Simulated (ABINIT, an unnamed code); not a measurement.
# K2LiGaF6 (Fm-3m): G0W0 on several meshes in ABINIT, part 2 of 2

Aim: the GW shift of K2LiGaF6 (Fm-3m) against the k mesh.

ABINIT 10.8.3; PBEsol and many-body steps on it, plane waves. Known limits of the many-body steps: not at the basis limit; no spin-orbit coupling; coarse k mesh.

So far. Step 4 (2×2×2): The gap on the mesh goes from 6.02 eV to 10.14 eV, a correction of +4.13 eV. Step 5 (Empty states on the mesh, 4×4×4 mesh, 142 bands): On this mesh the gap is 6.016 eV.

## (7) 4×4×4

This step: G0W0 on PBEsol, plane waves, norm-conserving pseudopotentials.

run.abi

```
acell 3*1.0 Angstrom
rprim 
  -0.000000000000 4.054210000000 4.054210000000
  4.054210000000 -0.000000000000 4.054210000000
  4.054210000000 4.054210000000 -0.000000000000
ntypat 4
znucl 19 3 31 9
natom 10
typat 1 1 2 3 4 4 4 4 4 4
xred 
  0.750000000000 0.750000000000 0.750000000000
  0.250000000000 0.250000000000 0.250000000000
  0.500000000000 0.500000000000 0.500000000000
  0.000000000000 0.000000000000 0.000000000000
  0.761506000000 0.238494000000 0.238494000000
  0.238494000000 0.238494000000 0.761506000000
  0.238494000000 0.761506000000 0.761506000000
  0.238494000000 0.761506000000 0.238494000000
  0.761506000000 0.238494000000 0.761506000000
  0.761506000000 0.761506000000 0.238494000000
pp_dirpath "pseudos"
pseudos "K.upf, Li.upf, Ga.upf, F.upf"
ecut 45
ngkpt 4 4 4
nshiftk 1
shiftk 0 0 0
kptopt 1
chksymbreak 0
istwfk *1
occopt 1
irdwfk 1
optdriver 4
nband 130
gwcalctyp 0
ecutsigx 45
symsigma 1
nkptgw 1
kptgw 
  0.0000000000 0.0000000000 0.0000000000
bdgw 
  40 46
ecuteps 4.2
irdscr 1
ppmodel 1
indata_prefix "in"
outdata_prefix "out"
tmpdata_prefix "tmp"
```

Command:

```sh
OMP_NUM_THREADS=1 mpirun -n 4 abinit run.abi > log
```

Numbers of over 12 decimals in the logs are rounded to 6 here.

What it wrote:

```text
.Version 10.8.3 of ABINIT. v10.8.2 released Aug 2026.

 Symmetries : space group Fm -3 m (#225); Bravais cF (face-center cubic)
[... echo of the input left out ...]
== DATASET  1 ==================================================================
-   mpi_nproc: 4, omp_nthreads: 1 (-1 if OMP is not activated)

--- !DatasetInfo
iteration_state: {dtset: 1, }
dimensions: {natom: 10, nkpt: 8, mband: 130, nsppol: 1, nspinor: 1, nspden: 1, mpw: 12986, }
cutoff_energies: {ecut:  45.0, pawecutdg:  -1.0, }
electrons: {nelect:   8.40000000E+01, charge:   0.00000000E+00, occopt:   1.00000000E+00, tsmear:   1.00000000E-02, }

 SIGMA: Calculation of the GW corrections

 Based on a program developped by R.W. Godby, V. Olevano, G. Onida, and L. Reining.
 Incorporated in ABINIT by V. Olevano, G.-M. Rignanese, and M. Torrent.
.Using double precision arithmetic ; gwpc =  8

[... cell and pseudopotentials left out ...]
--------------------------------------------------------------------------------

 ==== K-mesh for the wavefunctions ====
 Number of points in the irreducible wedge :     8
[... list of points left out ...]
 Together with 48 symmetry operations and time-reversal symmetry
 yields    64 points in the full Brillouin Zone.

 ==== Q-mesh for screening function ====
 Number of points in the irreducible wedge :     8
[... list of points left out ...]
 Together with 48 symmetry operations and time-reversal symmetry
 yields    64 points in the full Brillouin Zone.

 vcoul_init : cutoff-mode = AUXILIARY_FUNCTION
 q-points for optical limit:   1
     1)      0.000010    0.000020    0.000030
 setmesh: FFT mesh size selected  =    72x   72x   72
          total number of points  =       373248

 Number of electrons calculated from density =   84.0000; Expected =   84.0000
[...]
number of q-points in BZ                           64
 number of frequencies for dSigma/dE                 9
 frequency step for dSigma/dE [eV]                0.25
 number of omega for Sigma on real axis              0
 max omega for Sigma on real axis  [eV]           0.00
 zcut for avoiding poles [eV]                     0.10

 EPSILON^-1 parameters (SCR file):
 dimension of the eps^-1 matrix on file            339
 dimension of the eps^-1 matrix used               339
 number of plane-waves for wavefunctions         12939
 number of bands                                   130
 number of q-points in IBZ                           8
 number of frequencies                               2
 number of real frequencies                          1
 number of imag frequencies                          1

 matrix elements of self-energy operator (all in [eV])

 Perturbative Calculation

--- !SelfEnergy_ee
iteration_state: {dtset: 1, }
kpoint     : [   0.000,    0.000,    0.000, ]
spin       : 1
KS_gap     :    6.016
QP_gap     :   10.291
Delta_QP_KS:    4.275
data: !SigmaeeData |
     Band     E0 <VxcDFT>   SigX SigC(E0)      Z dSigC/dE  Sig(E)    E-E0       E
       40   0.077 -22.687 -30.691   5.397   0.811  -0.232 -24.803  -2.116  -2.039
       41   0.077 -22.687 -30.691   5.397   0.811  -0.232 -24.803  -2.116  -2.039
       42   0.077 -22.687 -30.691   5.397   0.811  -0.232 -24.803  -2.116  -2.039
       43   6.093 -14.058  -9.242  -2.365   0.881  -0.135 -11.899   2.159   8.252
       44   9.949 -11.213  -5.706  -2.704   0.892  -0.121  -8.713   2.500  12.448
       45   9.949 -11.213  -5.706  -2.704   0.892  -0.121  -8.713   2.500  12.448
       46   9.949 -11.213  -5.706  -2.704   0.892  -0.121  -8.713   2.500  12.448

== END DATASET(S) ==============================================================
================================================================================

 -outvars: echo values of variables after computation  --------
           etotal      0.0000000000E+00
            nband         130
             nkpt           8
          spgroup         225
 [... the other variables as echoed above ...]

 Calculation completed.
```

Numbers from this step:

| Quantity | Value |
| --- | --- |
| G0W0 gap on the points computed | 10.29 eV |
| starting gap on the mesh | 6.016 eV |
| k of the valence top | 0, 0, 0 |
| k of the conduction bottom | 0, 0, 0 |
| Z at the valence top | 0.811 |
| Z at the conduction bottom | 0.881 |
| least direct G0W0 gap on the computed points | 10.29 eV |

Against G0W0 in ABINIT (2×2×2 mesh, 130 bands, screening to 114.3 eV, Godby-Needs plasmon pole), the gap moves by +0.147 eV.

## (8) The runs together

```
  run   mesh  bands  screening cutoff (eV)  DFT gap (eV)  gap on the mesh (eV)  direct (eV)  ε∞ used
2×2×2  2×2×2    130                  114.3         6.016                10.144       10.144     2.09
4×4×4  4×4×4    130                  114.3         6.016                10.291       10.291     2.06
```

## (9) Summary of results

* 2×2×2: 10.144 eV
* 4×4×4: 10.291 eV
* known limits: not at the basis limit; no spin-orbit coupling; coarse k mesh

4×4×4: +0.147 eV against 2×2×2. Bands and cutoff are finite, so the gap is not at the basis limit. The miss can reach some tenths of an eV and take either sign; the mesh is an error of its own. In the G0W0 runs levels were corrected at 1 k point alone, so a gap called «on the mesh» is the least over those, and an edge elsewhere would be missed. The 2×2×2 mesh is coarse for this cell, which bears on the long-range parts of exchange and screening. The many-body steps are scalar-relativistic: spin-orbit coupling is not in them.

[Paths, hosts, dates, memory and timing lines, banners, echoed tables and standing remarks are left out of the program output.]

[Logs are printed without paths, hosts, clocks, repeated set-up lines and the standing remarks that a program may print on its own settings, such as how far it seeks lower states.]

[Runs of the session that timed out or met a known fault of the program may be left out.]

[Hosts, paths, dates, database ids (printed as entryN), source tags and the programs' standing remarks are cut or masked in the printed files.]

[G0W0 gaps are taken among the corrected bands and points alone; a level outside them can change the order at an edge.]

[Where the unnamed code stands beside ABINIT at settings called matched, ABINIT's density can come from a denser mesh and the files from another edition; pairs whose starting gaps differed by over 0.03 eV were left out, so agreement reads better than it is.]
